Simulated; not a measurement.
# In2O3 (R-3c): O_i (4-fold void), q = −1

Wanted: the geometry of O_i (4-fold void) at charge −1 in In2O3 (R-3c), and the states that it brings. We take a cell of 80 host atoms with 1 O put in.

Program: an electronic-structure code. Level of theory: plane-wave PAW DFT, r2SCAN; relaxation and single points of a defect supercell at fixed charge in a uniform background. Results are calculated unless marked as measured.

**1. The structure**

The cell holds 81 atoms: 32 In and 49 O. Cell: a = 11.607 Å, b = 11.607 Å, c = 11.607 Å, α = 56.7°, β = 56.7°, γ = 56.7°. It derives from In2O3 (space group R-3c). Nearest the centre at fractional (0.233, 0.310, 0.176): O81 at 0.00 Å, O9 at 1.93 Å, O5 at 1.93 Å, O6 at 1.93 Å, In3 at 1.93 Å, In1 at 2.49 Å, In24 at 2.53 Å, In12 at 2.69 Å. The cell carries charge −1.

Screening for the image-charge correction: ε∞ = (5.22, 5.22, 4.98), ε0 = (12.14, 12.14, 15.15), computed on the host (DFPT, PBEsol, on the r2SCAN cell), and a cell off the functional's own equilibrium shifts the ionic part.

The cell's shortest repeat is 11.0 Å.

The total moment is held at 1 μB.

**2. Relaxing the atoms, r2SCAN**

Each atom starts 0.05 Å or so off its site in a random direction. Forces are taken at one point at (¼, ¼, ¼). The cell holds 1 electron more than the neutral one, with a uniform background that keeps it neutral on the whole. The electron count is odd, so at least one spin is unpaired; this run locks the moment at 1 μB.

qm1_M1.relax/input.yaml reads:

```yaml
crystal:
  lattice:
    - [5.50869548, 3.18044685, 9.70899349]
    - [-5.50869548, 3.18044685, 9.70899349]
    - [0.0, -6.36089361, 9.70899352]
  atoms:
    - { symbol: In, position: [0.32146711, 0.32146711, 0.32146711] }
    - { symbol: In, position: [0.42853289, 0.42853289, 0.42853289] }
    - { symbol: In, position: [0.17853289, 0.17853289, 0.17853289] }
    - { symbol: In, position: [0.07146711, 0.07146711, 0.07146711] }
    - { symbol: O, position: [0.02329444, 0.375, 0.22670556] }
    - { symbol: O, position: [0.375, 0.22670556, 0.02329444] }
    - { symbol: O, position: [0.22670556, 0.02329444, 0.375] }
    - { symbol: O, position: [0.47670556, 0.125, 0.27329444] }
    - { symbol: O, position: [0.27329444, 0.47670556, 0.125] }
    - { symbol: O, position: [0.125, 0.27329444, 0.47670556] }
    - { symbol: In, position: [0.32146711, 0.32146711, 0.82146711] }
    - { symbol: In, position: [0.42853289, 0.42853289, 0.92853289] }
    - { symbol: In, position: [0.17853289, 0.17853289, 0.67853289] }
    - { symbol: In, position: [0.07146711, 0.07146711, 0.57146711] }
    - { symbol: O, position: [0.02329444, 0.375, 0.72670556] }
    - { symbol: O, position: [0.375, 0.22670556, 0.52329444] }
    - { symbol: O, position: [0.22670556, 0.02329444, 0.875] }
    - { symbol: O, position: [0.47670556, 0.125, 0.77329444] }
    - { symbol: O, position: [0.27329444, 0.47670556, 0.625] }
    - { symbol: O, position: [0.125, 0.27329444, 0.97670556] }
    - { symbol: In, position: [0.32146711, 0.82146711, 0.32146711] }
    - { symbol: In, position: [0.42853289, 0.92853289, 0.42853289] }
    - { symbol: In, position: [0.17853289, 0.67853289, 0.17853289] }
    - { symbol: In, position: [0.07146711, 0.57146711, 0.07146711] }
    - { symbol: O, position: [0.02329444, 0.875, 0.22670556] }
    - { symbol: O, position: [0.375, 0.72670556, 0.02329444] }
    - { symbol: O, position: [0.22670556, 0.52329444, 0.375] }
    - { symbol: O, position: [0.47670556, 0.625, 0.27329444] }
    - { symbol: O, position: [0.27329444, 0.97670556, 0.125] }
    - { symbol: O, position: [0.125, 0.77329444, 0.47670556] }
    - { symbol: In, position: [0.32146711, 0.82146711, 0.82146711] }
    - { symbol: In, position: [0.42853289, 0.92853289, 0.92853289] }
    - { symbol: In, position: [0.17853289, 0.67853289, 0.67853289] }
    - { symbol: In, position: [0.07146711, 0.57146711, 0.57146711] }
    - { symbol: O, position: [0.02329444, 0.875, 0.72670556] }
    - { symbol: O, position: [0.375, 0.72670556, 0.52329444] }
    - { symbol: O, position: [0.22670556, 0.52329444, 0.875] }
    - { symbol: O, position: [0.47670556, 0.625, 0.77329444] }
    - { symbol: O, position: [0.27329444, 0.97670556, 0.625] }
    - { symbol: O, position: [0.125, 0.77329444, 0.97670556] }
    - { symbol: In, position: [0.82146711, 0.32146711, 0.32146711] }
    - { symbol: In, position: [0.92853289, 0.42853289, 0.42853289] }
    - { symbol: In, position: [0.67853289, 0.17853289, 0.17853289] }
    - { symbol: In, position: [0.57146711, 0.07146711, 0.07146711] }
    - { symbol: O, position: [0.52329444, 0.375, 0.22670556] }
    - { symbol: O, position: [0.875, 0.22670556, 0.02329444] }
    - { symbol: O, position: [0.72670556, 0.02329444, 0.375] }
    - { symbol: O, position: [0.97670556, 0.125, 0.27329444] }
    - { symbol: O, position: [0.77329444, 0.47670556, 0.125] }
    - { symbol: O, position: [0.625, 0.27329444, 0.47670556] }
    - { symbol: In, position: [0.82146711, 0.32146711, 0.82146711] }
    - { symbol: In, position: [0.92853289, 0.42853289, 0.92853289] }
    - { symbol: In, position: [0.67853289, 0.17853289, 0.67853289] }
    - { symbol: In, position: [0.57146711, 0.07146711, 0.57146711] }
    - { symbol: O, position: [0.52329444, 0.375, 0.72670556] }
    - { symbol: O, position: [0.875, 0.22670556, 0.52329444] }
    - { symbol: O, position: [0.72670556, 0.02329444, 0.875] }
    - { symbol: O, position: [0.97670556, 0.125, 0.77329444] }
    - { symbol: O, position: [0.77329444, 0.47670556, 0.625] }
    - { symbol: O, position: [0.625, 0.27329444, 0.97670556] }
    - { symbol: In, position: [0.82146711, 0.82146711, 0.32146711] }
    - { symbol: In, position: [0.92853289, 0.92853289, 0.42853289] }
    - { symbol: In, position: [0.67853289, 0.67853289, 0.17853289] }
    - { symbol: In, position: [0.57146711, 0.57146711, 0.07146711] }
    - { symbol: O, position: [0.52329444, 0.875, 0.22670556] }
    - { symbol: O, position: [0.875, 0.72670556, 0.02329444] }
    - { symbol: O, position: [0.72670556, 0.52329444, 0.375] }
    - { symbol: O, position: [0.97670556, 0.625, 0.27329444] }
    - { symbol: O, position: [0.77329444, 0.97670556, 0.125] }
    - { symbol: O, position: [0.625, 0.77329444, 0.47670556] }
    - { symbol: In, position: [0.82146711, 0.82146711, 0.82146711] }
    - { symbol: In, position: [0.92853289, 0.92853289, 0.92853289] }
    - { symbol: In, position: [0.67853289, 0.67853289, 0.67853289] }
    - { symbol: In, position: [0.57146711, 0.57146711, 0.57146711] }
    - { symbol: O, position: [0.52329444, 0.875, 0.72670556] }
    - { symbol: O, position: [0.875, 0.72670556, 0.52329444] }
    - { symbol: O, position: [0.72670556, 0.52329444, 0.875] }
    - { symbol: O, position: [0.97670556, 0.625, 0.77329444] }
    - { symbol: O, position: [0.77329444, 0.97670556, 0.625] }
    - { symbol: O, position: [0.625, 0.77329444, 0.97670556] }
    - { symbol: O, position: [0.232823, 0.310221, 0.176441] }
  host:
    repeats: [2, 2, 2]
    atoms:
      - { symbol: In, position: [0.64293421, 0.64293421, 0.64293421] }
      - { symbol: In, position: [0.85706579, 0.85706579, 0.85706579] }
      # ... 8 more atoms of the perfect host
total_charge: -1
basis:
  ecutwfc: 500
  xc_grid: 2
hamiltonian:
  xc: r2scan
  pseudopotentials: { kind: paw, paw: { folder: soft_1 } }
kpoints:
  mp_grid: { grid: [1, 1, 1], shift: [0.25, 0.25, 0.25] }
magnetization:
  spin_polarized: true
  initial_magnetization: 1
  spin_locking: { lock_magnetization: hard }
scf:
  occupations: { method: fixed }
  max_iter: 100
output:
  forces: true
  charged_corrections:
    epsilon: [5.22, 5.22, 4.98]
    static_epsilon: [12.14, 12.14, 15.15]
    defect_position: [0.232823, 0.310221, 0.176441]
relax:
  f_tol: 0.02
  max_steps: 80
  random_displacement: { amplitude: 0.05, seed: 6133 }
checkpoint:
  write: "../qm1_M1.relax.run"
  compress: false
  write_wavefunctions: true
  write_every: 100000
```

On the command line:

```
$ dft run input.yaml --threads 10 --pin off --max-ram 37683MiB --backend cuda --events-out ev --progress --plain --runs-dir out
```

Numbers of over 12 decimals in the logs are rounded to 6 here.

The log of the run:

```text
[... repeated set-up lines and file paths are left out, and long positions are rounded to six places ...]
Warning: This run holds its total moment fixed (magnetization.spin_locking.lock_magnetization: hard) and mixes its density by anderson or broyden (scf.mixing.algorithm, typed or taken by auto). [...]
Engine: dft, x86_64-unknown-linux-gnu
Pseudopotentials: kind: paw
Pseudopotential: In, paw, valence charge 13, recommended cutoff 500 eV (meta_gga), soft_1/In.paw
Pseudopotential: O, paw, valence charge 6, recommended cutoff 500 eV (meta_gga), soft_1/O.paw
Functional definition: r2SCAN
  parameter k0 = 0.174
  parameter k1 = 0.065
  parameter a1 = 4.9479
  exchange = r2scan_x(k0 = k0, k1 = k1, a1 = a1)
  correlation = r2scan_c
device memory: the entry about to start is reckoned to put 8.9 GiB on a device that reports 78.6 GiB free
GPU FFT provider: cuFFT
GPU libraries: cuBLAS 13.8.2, cuFFT 12.4.0, cuSOLVER 12.3.4
Crystal: 81 atoms, lattice volume = 1020.616 Å³
Basis set: ecut = 500 eV, 25859 PW (Γ), exchange–correlation on 180×180×180 points (8 copies of the dense FFT grid, shifted against one another)
Bands: 437, of which v1, the nominal top of the filled ones, is band 356 counted from 1 (355 counted from 0)
Symmetry: 1 space group operations
k-points: 1
Non-local potential: In, projectors of the file, l = 0: 2, l = 1: 2, l = 2: 2, l = 3: 1
Non-local potential: O, projectors of the file, l = 0: 2, l = 1: 2, l = 2: 1
PAW form: soft (Blöchl's): semilocal exchange-correlation on the pseudo side does not see the compensation charge
PAW frozen core: In, regenerated for the run's functional (the file was generated under x = pbe(κ = 0.804, μ = 0.219515), c = pbe(β = 0.066725))
PAW frozen core: O, regenerated for the run's functional (the file was generated under x = pbe(κ = 0.804, μ = 0.219515), c = pbe(β = 0.066725))
PAW one-centre angular grid: In, 590 points (default); XC on 160 Gauss nodes
PAW one-centre angular grid: O, 302 points (default); XC on 160 Gauss nodes
Initial density: superposition of atomic densities (chi_scale 0.1, normalization cell, long waves kept (reshape's long-wave potential 0.29 eV rms))
Starting moments: Σ|m| = 1 μB on 81 of 81 sites
Initial wavefunctions: pseudopotential atomic-orbital guess
GPU buffer pool allocated for 729000 grid points (all kernels)
GPU transforms: local potential and band sums: pruned to the plane-wave sphere, on 90×90×90
Functional: x = r2scan, c = r2scan; τ floored in thin density (d = 2e-4 eV/Å³)
SCF iter   1: F=—  HF=-207448.656056 eV  |F-HF|=—  |Δ(HF+E_count)|=         —  Δρ=4.18e-2 (↑3.75e-2 ↓4.18e-2)  dr2=5.92e1  dr2_τ=1.06e0  dr2_m=3.99e-1  M=1.000 μB ∫|m|=1.050 μB  β_m=1.20  ethr=3.10e-3  ⟨swp⟩=5.0  Hψ=2528  notcnv=0  defer=158
preconditioner: auto → Resta (q_TF=auto, 2.569 Å⁻¹)  ε∞=4.0  [insulator: Δε(μ)=0.516 eV  Ē_g=17.756 eV  n_scr=294 (ndim 8)  ℏωp=31.0 eV  f_vac=0.000  ε∞_Penn≈4.0]
spin=Collinear: Resta preconditioning applied to the charge; magnetization (m = ρ↑ − ρ↓) channel mixes plain (no charge-response kernel on spin).
SCF iter   2: F=—  HF=-207443.754163 eV  |F-HF|=—  |Δ(HF+E_count)|=    4.90e0  Δρ=2.85e-2 (↑2.85e-2 ↓2.81e-2)  dr2=2.23e1  dr2_τ=3.59e-1  dr2_m=5.13e-1  M=1.000 μB ∫|m|=1.316 μB  β_m=1.20  ethr=3.10e-3  ⟨swp⟩=2.5  Hψ=1666  notcnv=0  defer=159  κ⁻¹=1.0e0(r=1)
SCF iter   3: F=—  HF=-207443.000803 eV  |F-HF|=—  |Δ(HF+E_count)|=   7.53e-1  Δρ=2.16e-2 (↑2.16e-2 ↓1.97e-2)  dr2=1.37e1  dr2_τ=1.31e-1  dr2_m=2.48e-1  M=1.000 μB ∫|m|=1.128 μB  β_m=1.20  ethr=3.10e-3  ⟨swp⟩=2.5  Hψ=1618  notcnv=0  defer=159  κ⁻¹=7.6e-2(r=2)
SCF iter   4: F=—  HF=-207442.506232 eV  |F-HF|=—  |Δ(HF+E_count)|=   4.95e-1  Δρ=1.34e-2 (↑1.34e-2 ↓1.02e-2)  dr2=5.02e0  dr2_τ=6.68e-2  dr2_m=3.18e-1  M=1.000 μB ∫|m|=1.259 μB  β_m=1.20  ethr=1.92e-3  ⟨swp⟩=2.0  Hψ=1665  notcnv=0  defer=159  κ⁻¹=2.3e-2(r=3)
SCF iter   5: F=—  HF=-207442.281270 eV  |F-HF|=—  |Δ(HF+E_count)|=   2.25e-1  Δρ=8.00e-3 (↑8.00e-3 ↓5.04e-3)  dr2=1.84e0  dr2_τ=2.29e-2  dr2_m=9.46e-2  M=1.000 μB ∫|m|=1.380 μB  β_m=1.20  ethr=7.06e-4  ⟨swp⟩=2.5  Hψ=1666  notcnv=0  defer=159  κ⁻¹=2.6e-3(r=4)
SCF iter   6: F=—  HF=-207442.296607 eV  |F-HF|=—  |Δ(HF+E_count)|=   1.53e-2  Δρ=7.17e-3 (↑3.20e-3 ↓7.17e-3)  dr2=5.48e-1  dr2_τ=1.51e-2  dr2_m=1.30e-1  M=1.000 μB ∫|m|=2.419 μB  β_m=1.20  ethr=2.58e-4  ⟨swp⟩=3.5  Hψ=1443  notcnv=0  defer=158  κ⁻¹=1.4e-3(r=5)
SCF iter   7: F=—  HF=-207442.306537 eV  |F-HF|=—  |Δ(HF+E_count)|=   9.93e-3  Δρ=5.94e-3 (↑2.71e-3 ↓5.94e-3)  dr2=4.25e-1  dr2_τ=1.07e-2  dr2_m=7.39e-2  M=1.000 μB ∫|m|=2.516 μB  β_m=1.20  ethr=7.71e-5  ⟨swp⟩=2.0  Hψ=1615  notcnv=0  defer=159  κ⁻¹=1.1e-4(r=6)
SCF iter   8: F=—  HF=-207442.362740 eV  |F-HF|=—  |Δ(HF+E_count)|=   5.62e-2  Δρ=2.40e-3 (↑1.77e-3 ↓2.40e-3)  dr2=1.56e-1  dr2_τ=1.69e-3  dr2_m=4.63e-3  M=1.000 μB ∫|m|=2.809 μB  β_m=1.20  ethr=5.98e-5  ⟨swp⟩=3.0  Hψ=1443  notcnv=0  defer=159  κ⁻¹=1.7e-5(r=7)
SCF iter   9: F=—  HF=-207442.416328 eV  |F-HF|=—  |Δ(HF+E_count)|=   5.36e-2  Δρ=1.35e-3 (↑8.05e-4 ↓1.35e-3)  dr2=2.44e-2  dr2_τ=4.48e-4  dr2_m=3.44e-3  M=1.000 μB ∫|m|=2.652 μB  β_m=1.20  ethr=2.20e-5  ⟨swp⟩=3.0  Hψ=1554  notcnv=0  defer=159  κ⁻¹=1.3e-5(r=8)
[...]
relax step  13: F+E_penalty+E_count = -207446.43586442 eV  Δ(F+E_penalty+E_count) = -3.871e-3 eV  max|allowed force component| = 1.787e-1 eV/Å  Δτ_max = 0.0406 Å  (7 SCF iters, dr2 threshold 1.28e-5 eV, accepted)
relax step  14: F+E_penalty+E_count = -207446.44251019 eV  Δ(F+E_penalty+E_count) = -6.646e-3 eV  max|allowed force component| = 2.744e-2 eV/Å  Δτ_max = 0.0282 Å  (6 SCF iters, dr2 threshold 1.67e-5 eV, accepted)
[...]
relax step  15: F+E_penalty+E_count = -207446.44272930 eV  Δ(F+E_penalty+E_count) = -2.191e-4 eV  max|allowed force component| = 1.107e-2 eV/Å  Δτ_max = 0.0048 Å  (8 SCF iters, accepted)
NSCF: frozen V_eff on 1 k-points
the band table was solved once a step of the walk had ended and its energy, with any forces and stress, was formed, with the checks that follow a solve (4145 applications of the Hamiltonian). They found nothing against the state; [...]
iter 1 solved again at ethr=2.85e-12 eV; its pass at ethr=3.10e-3 eV (dr2=2.03e-8 eV) is discarded
SCF iter   1: F=—  HF=-207446.442729 eV  |F-HF|=—  |Δ(HF+E_count)|=         —  Δρ=9.84e-7 (↑9.80e-7 ↓9.84e-7)  dr2=1.94e-8  dr2_τ=4.38e-10  dr2_m=1.69e-10  M=1.000 μB ∫|m|=1.237 μB  β_m=1.20  ethr=2.85e-12  ⟨swp⟩=2.0  Hψ=3139  notcnv=0
SCF iter   2: F=-207446.442729 eV  HF=-207446.442729 eV  |F-HF|=2.12e-8  |Δ(HF+E_count)|=   2.13e-8  Δρ=7.34e-7 (↑7.34e-7 ↓7.31e-7)  dr2=1.15e-8  dr2_τ=2.10e-10  dr2_m=1.48e-11  M=1.000 μB ∫|m|=1.237 μB  ethr=2.73e-12  ⟨swp⟩=2.0  Hψ=1593  notcnv=0
SCF 16 converged in 2 iterations: F = -207446.442729 eV  dr2 = 1.15e-8
NSCF: frozen V_eff on 1 k-points
the band table was solved once a step of the walk had ended and its energy, with any forces and stress, was formed, with the checks that follow a solve (3092 applications of the Hamiltonian). They found nothing against the state; [...]
SCF converged after 2 iterations
Stability not checked: this state was not tested for a lower state beside it, because the mixer in use, unlike msr1, does not test its closes by its own steps (another_mixer; see scf.mixing.algorithm and scf.lower_state_search)
Magnetization: 1.0000 μB (356.0000 up, 355.0000 down)
Absolute magnetization: 1.2409 μB (∫|ρ↑−ρ↓|, with the PAW one-centre terms)
Spin contamination: 0.0106 ħ² per cell (⟨S²⟩ above its minimum at these occupations)
Per-site moments (μB) at R_I (Å): [(-0.00257095, 0.885355), (-3.5595235352723494e-6, 0.874475), (0.000580891, 0.880703), [... 78 left out ...]
Free energy (F): -207446.442729 eV
Harris-Foulkes:  -207446.442729 eV  (|F-HF|=2.12e-8)
Internal energy: -207446.442729 eV  (E = F + TS)
E sigma→0 (E₀):  -207446.442729 eV
Fermi energy:    9.211379 (↑ 9.211379, ↓ 9.046893) eV
--- Per-component energies (eV) ---
  E_band       = -144.774535
  E_kinetic    = 15393.839711
  E_local      = -45065.273914  (includes V_loc(G=0)·N_el)
  E_nonlocal   = 13118.951180
  E_hartree    = 17743.035423
  E_xc         = -7643.389064
  E_vxc        = -7962.795685  (∫ρ·V_xc dr)
  E_paw        = -143786.256441  (= ΣΔE_a)
  E_vpaw       = -11628.303991  (= ΣTr[D̂ρ^β])
  E_aug_tail   = 0.009510  (compensation charges beyond the density's cutoff)
  E_vtau       = 512.727114  (kinetic-family band-sum trace: ∫τ·v_τ [+ j·A + Jᵃ·Aᵃ] dr)
  E_ewald      = -57236.691607
  E_core_change = 29.332471  (= ΣΔE_core)
  E_smearing   = -0.000000  (= −TS)
  E_closure    = 0.000000  (closes the sum)
  E_deformation_potential = -17.778570  (in the stress; not in F)
  Σ components = -207446.442729   (vs F -207446.442729, Δ=0.00e0)
--- Forces (eV/Å), atoms counted from 1 ---
  atom   1  In    -0.00829892     0.01040220    -0.00844739
  atom   2  In    -0.00258867     0.00179232    -0.00013075
  atom   3  In    -0.00256303     0.00142593     0.00585814
  [... 1 atom left out ...]
  atom   5  O     -0.00333397    -0.00551837    -0.00510041
  atom   6  O      0.00374215     0.00204836    -0.00244021
  [... 1 atom left out ...]
  atom   8  O      0.00193735    -0.00000511     0.00009465
  atom   9  O     -0.00022957    -0.00058339    -0.00971165
  atom  10  O      0.00007796    -0.00288433    -0.00066270
  [... 1 atom left out ...]
  atom  12  In    -0.00776836    -0.01106393     0.00659145
  [... 11 atoms left out ...]
  atom  24  In     0.00891191     0.00069278     0.00408159
  [... 56 atoms left out ...]
  atom  81  O      0.00087594     0.00112016     0.00970534
  max |Σ_I F_I| component: 1.51e-3 eV/Å
--- Charged-cell corrections in eV (Makov–Payne, q = -1.000 e, ε = [12.140, 12.140, 15.150]) ---
  F (periodic)     = -207446.442729  (uncorrected; the corrections below are reported, never added to it)
  E_corr1          = +0.158000  (monopole, q²α_M/2ε̄L, of the cell on which ε is isotropic)
  F Makov-Payne    = -207446.284730  (F + E_corr1; no measured alignment; for a localised charge, not one spread in a band: unchecked)
  no potential alignment in this run, which stands beside a crystal: run the host's input off dft write-host-input, and read the two finished runs by dft place-levels (neither reads a slab, a wire or a sheet, whose cell leaves a vacuum)
--- Band table (eV) ---
  k-point 0 ↑: bands = ["-10.0862", "-9.7968", "-9.6167", "-9.5469", [... 429 left out ...] "19.8559", "20.0000", "20.0488", "20.1181"]
  k-point 0 ↓: bands = ["-9.9141", "-9.6307", "-9.5587", "-9.5034", [... 429 left out ...] "19.8678", "20.0065", "20.0560", "20.1338"]
--- Relaxed structure (15 steps of the walk, 15 accepted, 0 SCFs on fresh bases) ---
  F+E_penalty+E_count = -207446.44272930 eV   max|allowed force component| = 1.107e-2 eV/Å
  atoms:
    - { symbol: In, position: [0.323465, 0.323233, 0.316996] }
    - { symbol: In, position: [0.427146, 0.426854, 0.431228] }
    - { symbol: In, position: [0.180397, 0.187723, 0.177022] }
    [... 1 atom left out ...]
    - { symbol: O, position: [0.001175, 0.376844, 0.228401] }
    - { symbol: O, position: [0.386565, 0.209978, 0.011150] }
    [... 1 atom left out ...]
    - { symbol: O, position: [0.480313, 0.121099, 0.274565] }
    - { symbol: O, position: [0.361007, 0.510213, 0.092522] }
    - { symbol: O, position: [0.122661, 0.272081, 0.481088] }
    [... 1 atom left out ...]
    - { symbol: In, position: [0.424425, 0.424247, 0.934834] }
    [... 11 atoms left out ...]
    - { symbol: In, position: [0.065591, 0.568104, 0.073581] }
    [... 56 atoms left out ...]
    - { symbol: O, position: [0.237451, 0.386814, 0.159280] }
```

Wall time 29 s (1 × NVIDIA H100 80GB HBM3 with 10 threads of AMD EPYC 7R13 (Zen 3), shared host); peak memory 3 GiB; 69 s of CPU time.

Relaxation path:

| step | energy less that of the first step (eV) | largest force component (eV/Å) |
| --- | --- | --- |
| 1 | 0.0000 | 2.8976 |
| 2 | -2.4924 | 2.0375 |
| 3 | -3.3509 | 1.0174 |
| 4 | -3.4964 | 0.7099 |
| 5 | -3.5622 | 0.5315 |
| 6 | -3.6077 | 0.3733 |
| 7 | -3.6801 | 0.3823 |
| 8 | -3.7109 | 0.3828 |
| 9 | -3.8324 | 0.4729 |
| 10 | -3.8891 | 0.3424 |
| 11 | -3.9768 | 0.2315 |
| 12 | -4.0020 | 0.1672 |
| 13 | -4.0059 | 0.1787 |
| 14 | -4.0125 | 0.0274 |
| 15 | -4.0127 | 0.0111 |

The atoms that moved most (Å, from the sites as typed, ahead of the random displacement, the mean shift of all atoms taken out):

| atom | dx | dy | dz | length |
| --- | --- | --- | --- | --- |
| O9 | 0.299 | 0.593 | 0.857 | 1.084 |
| O81 | -0.396 | 0.369 | 0.617 | 0.821 |
| O6 | 0.156 | 0.062 | -0.173 | 0.241 |
| O5 | -0.132 | -0.074 | -0.185 | 0.239 |
| O45 | 0.157 | -0.087 | 0.136 | 0.225 |
| O26 | -0.132 | 0.050 | 0.148 | 0.205 |
| In64 | -0.040 | -0.071 | -0.126 | 0.150 |
| In3 | -0.040 | 0.046 | 0.088 | 0.107 |

The largest force component ends at 0.0111 eV/Å, within the tolerance of 0.02 eV/Å. The energy fell by 4.01 eV, counted from the randomly displaced start.

Neighbours of O81 at the end:

| atom | distance (Å) |
| --- | --- |
| O9 | 2.127 |
| In1 | 2.146 |
| In24 | 2.160 |
| In12 | 2.294 |
| O5 | 2.451 |
| In3 | 2.613 |
| O6 | 2.621 |
| O37 | 2.816 |

(Continued in part 2 of 2.)

[Logs are printed without paths, hosts, clocks, repeated set-up lines and the standing remarks that a program may print on its own settings, such as how far it seeks lower states.]

[Hosts, paths, dates, database ids (printed as entryN), source tags and the programs' standing remarks are cut or masked in the printed files.]

[A defect's name tells the site on which it was built; relaxed atoms can leave that site.]

[For some hosts the program warned that the k-mesh of the response run may be too coarse for force constants and the static dielectric constant; such warnings are not shown here.]
